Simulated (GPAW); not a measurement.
# Energy-loss spectra of BaTiO3 at finite momentum

Aim: the loss function of BaTiO3 against energy and momentum transfer, as electron energy-loss or inelastic X-ray scattering sees it. The cell comes from an older database entry, whose edges can differ from later determinations, mostly by under a per cent.

Program: GPAW 26.7.0. Level of theory: DFT, PBE, plane-wave PAW (GPAW data sets), scalar-relativistic, RPA, finite momentum transfer. Results are calculated unless marked as measured.

The database entry behind the starting cell differs from later determinations by our own check (c/a about 0.6 % short), so it need not match the best structure at ambient conditions.

## Step 1: The starting structure

Symmetry: P4mm, No. 99, tetragonal system. The conventional cell has a = 4.000 Å, b = 4.000 Å, c = 4.018 Å, α = 90.00°, β = 90.00°, γ = 90.00°. Nearest to Ba lie 12 O at 2.79 to 2.88 Å. Nearest to Ti lie 6 O at 1.89 to 2.13 Å. Nearest to O lie 2 Ti at 2.00 Å and 4 Ba at 2.79 to 2.88 Å. Nearest to O lie 2 Ti at 1.89 to 2.13 Å and 4 Ba at 2.83 Å. Farther neighbours and most contacts between anions are not listed.

## Step 2: Ground state

The self-consistent density comes first; it also tells whether there is a gap, which decides the occupations and the need for a Drude term.

This step: DFT, PBE, plane-wave PAW (GPAW data sets), scalar-relativistic, ground state (GPAW 26.7.0).

File gs.py:

```python
from ase import Atoms
from ase.dft.bandgap import bandgap
from gpaw import GPAW, PW, FermiDirac

atoms = Atoms(['Ba', 'Ti', 'O', 'O', 'O'],
              cell=[[3.999800000000, 0.000000000000, 0.000000000000],
                    [0.000000000000, 3.999800000000, 0.000000000000],
                    [0.000000000000, 0.000000000000, 4.018000000000]],
              scaled_positions=[[0.000000000000, 0.000000000000, 0.000000000000],
                                [0.500000000000, 0.500000000000, 0.490000000000],
                                [0.000000000000, 0.500000000000, 0.517000000000],
                                [0.500000000000, 0.000000000000, 0.517000000000],
                                [0.500000000000, 0.500000000000, 0.019000000000]],
              pbc=[True, True, True])
atoms.calc = GPAW(mode=PW(500), xc='PBE', kpts={'size': (6, 6, 6), 'gamma': True},
                  occupations=FermiDirac(0.05), maxiter=150, txt='gs.txt')
print('energy (eV)', atoms.get_potential_energy())
print('Fermi level (eV)', atoms.calc.get_fermi_level())
print('valence electrons', atoms.calc.get_number_of_electrons())
print('gap (eV)', bandgap(atoms.calc, output=None)[0])
print('direct gap (eV)', bandgap(atoms.calc, direct=True, output=None)[0])
atoms.calc.write('gs.gpw')
```

On the command line:

```bash
OMP_NUM_THREADS=1 python gs.py
```

Numbers of over 12 decimals in the logs are rounded to 6 here.

Output:

```text
__  _  _
 | _ |_)|_||  |
 |__||  | ||/\| - 26.7.0

Versions:
  Python: 3.12.14
  ASE:    3.29.0
  Numpy:  2.5.5
  Scipy:  1.18.1
  Libxc:  7.0.0

Input parameters:
  mode=PW(ecut=500.0),
  kpts=MonkhorstPack(size=(6, 6, 6), gamma=True),
  maxiter=150,
  occupations=Occupations(name='fermi-dirac', width=0.05, fixmagmom=False),
  xc=XC(name='PBE')

Diagonalizing LCAO Hamiltonian
Converting LCAO to pw mode
   .---------.
[...]
|         26 |        12.765 |     0.000 |
|         27 |        15.002 |     0.000 |

Gap: 1.811 eV
Transition (v -> c):
  (s=0, k=39, n=19, [0.50, 0.50, 0.50]) -> (s=0, k=0, n=20, [0.00, 0.00, 0.00])
Direct/indirect transitions are different
Direct gap: 2.090 eV
Transition at: (s=0, k=0, n=19, [0.00, 0.00, 0.00])

--- standard output ---
energy (eV) -38.198410
Fermi level (eV) 8.615977
valence electrons 40.0
gap (eV) 1.811109
direct gap (eV) 2.089939
[key lines of the parts left out:]
Converged in 11 steps
Free energy:     -38.198410
dipole moment: (-35.454764, -35.454764, -33.922629)  # |e|*Ang
```

It took 33 s on 1 thread of Arm Neoverse V2, shared host; peak memory 0.19 GiB.

Read-outs, printed or worked out from the files:

| Item | Value |
| --- | --- |
| energy | -38.20 eV |
| Fermi energy | 8.616 eV |
| gap on the k-mesh | 1.811 eV |
| direct gap on the mesh | 2.090 eV |
| electrons | 40 |

There is a gap, 1.81 eV on this mesh (points off the mesh can give less).

## Step 3: Bands for the response

At the fixed density, many empty bands are solved on the mesh of the response, since the spectrum sums over them.

This step: DFT, PBE, plane-wave PAW (GPAW data sets), scalar-relativistic, bands at fixed density (GPAW 26.7.0).

File nscf.py:

```python
from ase.dft.bandgap import bandgap
from gpaw import GPAW, FermiDirac

calc = GPAW('gs.gpw').fixed_density(kpts={'size': (8, 8, 8), 'gamma': True}, nbands=49, convergence={'bands': 43},
                                    occupations=FermiDirac(0.001), txt='nscf.txt')
print('gap (eV)', bandgap(calc, output=None)[0])
print('direct gap (eV)', bandgap(calc, direct=True, output=None)[0])
print('top band over the Fermi level (eV)', min(calc.get_eigenvalues(kpt=k)[42] for k in range(len(calc.get_ibz_k_points()))) - calc.get_fermi_level())
calc.write('full.gpw', mode='all')
```

On the command line:

```bash
OMP_NUM_THREADS=1 python nscf.py
```

Output:

```text
Diagonalizing LCAO Hamiltonian
Converting LCAO to pw mode
convergence criteria:
- Maximum integral of absolute [eigenst]ate change: 4e-08 eV^2 / valence electron
maximum number of iterations: 150

SCF iterations
|iter     |      energy | eigst |  dens |
|iter:   1||             | +3.02 |       |
|iter:   2||             | +1.84 |       |
|iter:   3||             | +0.84 |       |
[...]
|iter:   9||             | -6.22 |       |
|iter:  10||             | -7.27 |       |
|iter:  11||             | -7.87c|       |
SCF steps: 11
  __  _  _
 | _ |_)|_||  |
 |__||  | ||/\| - 26.7.0

Versions:
  Python: 3.12.14
  ASE:    3.29.0
  Numpy:  2.5.5
  Scipy:  1.18.1
  Libxc:  7.0.0

Input parameters:
  mode=PW(ecut=500.0),
  convergence={'bands': 43},
  gpts=array([21, 21, 21]),
  kpts=MonkhorstPack(size=(8, 8, 8), gamma=True),
  maxiter=150,
  nbands=49,
  occupations=Occupations(name='fermi-dirac', width=0.001, fixmagmom=False),
  parallel={},
  xc=XC(name='PBE')

--- standard output ---
gap (eV) 1.811109
direct gap (eV) 2.089939
top band over the Fermi level (eV) 20.079386
```

Wall time 93 s (1 thread); peak memory 0.29 GiB.

## Step 4: Loss at finite momentum

At finite momentum transfer the loss function −Im 1/ε shows plasmons and single-particle transitions.

This step: DFT, PBE, plane-wave PAW (GPAW data sets), scalar-relativistic, RPA, finite momentum transfer (GPAW 26.7.0).

File eels.py:

```python
import numpy as np
from gpaw.response.df import DielectricFunction

df = DielectricFunction('full.gpw', frequencies={'type': 'nonlinear', 'domega0': 0.03, 'omega2': 8},
                        ecut=60,
                        eta=0.15,
                        nbands=43,
                        txt='df.txt')
for i, q_c in enumerate([[0.1250000000, 0.0000000000, 0.0000000000], [0.2500000000, 0.0000000000, 0.0000000000], [0.5000000000, 0.0000000000, 0.0000000000]]):
    df.get_eels_spectrum(xc='RPA', q_c=np.array(q_c), filename=f'eels_{i}.csv')
```

On the command line:

```bash
OMP_NUM_THREADS=1 python eels.py
```

Output:

```text
Using integrator: PointIntegrator
NonLinearFrequencyDescriptor(from 0.000 to 80.325 eV, 520 points)
Nonperiodic BCs:  [False False False]
Using integrator: PointIntegrator
NonLinearFrequencyDescriptor(from 0.000 to 80.325 eV, 520 points)
Nonperiodic BCs:  [False False False]

Calculating chi0 body with:
    Ground state adapter containing:
    Number of spins: 1
    Number of kpoints: 512
    Number of irreducible kpoints: 75
    Number of completely occupied states: 20
    Number of partially occupied states: 20

    Linear response parametrization:
    q_c: [0.125, 0.0, 0.0]
    Number of frequency points: 520
    Planewave cutoff: 60.0
    Number of bands: 43
    Number of planewaves: 77
    Broadening (eta): 0.15

Integrating chi0 body.

Symmetries of q_c:
    Direct symmetries (Uq -> q): 2
    Indirect symmetries (TUq -> q): 2
In total 4 allowed symmetries.

200 groups of equivalent kpoints. 60.9375% reduction.

Integral kind: spectral function
```

Elapsed: 48 s, on 1 thread; peak memory 0.43 GiB.

This step gave:

* centre of weight of the strongest loss peak in the window: 13.13 eV

The loss function −Im 1/ε(q,E) has structure finer than the step of the table below, so its rows give means over 1 eV, whole bins alone (the curve runs from 0 to 20.1 eV). Peaks (eV: height): q = 0.20 Å⁻¹ 13.2: 1.05; q = 0.39 Å⁻¹ 12.8: 0.958, 18.9: 0.490; q = 0.79 Å⁻¹ 12.8: 0.768, 19.0: 0.447.

The momentum lies along (1.00, 0.00, 0.00); shown as far as the bands summed reach, 20 eV. The loss function −Im 1/ε(q,E) by energy loss; means over each step:

```csv
energy loss (eV),q = 0.20 Å⁻¹,q = 0.39 Å⁻¹,q = 0.79 Å⁻¹
1,0.00196,0.00169,0.00125
2,0.00851,0.00535,0.00325
3,0.0385,0.0297,0.0151
4,0.0969,0.106,0.0869
5,0.180,0.166,0.117
6,0.145,0.128,0.116
7,0.144,0.0891,0.0882
8,0.166,0.134,0.0864
9,0.218,0.185,0.113
10,0.262,0.254,0.174
11,0.344,0.334,0.289
12,0.532,0.520,0.409
13,0.951,0.897,0.736
14,0.648,0.637,0.550
15,0.418,0.400,0.315
16,0.403,0.407,0.317
17,0.378,0.344,0.287
18,0.392,0.368,0.289
19,0.431,0.448,0.413
```

## Step 5: Summary of results

```yaml
centre_of_weight_of_the_strongest_loss_peak_in_the_window: 13.1 eV
```

**Reading.** At q = 0.20 Å⁻¹ the loss function has distinct maxima near 5.2 eV, 13.2 eV, 15.5 eV and 18.8 eV. Loss at finite momentum: the centre of weight of the main loss peak, taken over the points above half height, moves from 13.1 eV at q = 0.20 Å⁻¹ to 13.2 eV at 0.79 Å⁻¹. Heights and fine structure depend on the k-mesh and the broadening typed. Spin-orbit coupling is left out although heavy atoms are present. The window ends at 20 eV, and stronger loss can lie above it. Excitons are missing, and the PBE gap shifts the onset of loss. Besides steps told in other documents, this task had 1 run with a known fault of program or setting; those not told in a step above aren't shown.

[Machine, clock and banner lines and Python warnings are left out of the logs.]

[Logs are printed without paths, hosts, clocks, repeated set-up lines and the standing remarks that a program may print on its own settings, such as how far it seeks lower states.]

[Hosts, paths, dates, database ids (printed as entryN), source tags and the programs' standing remarks are cut or masked in the printed files.]
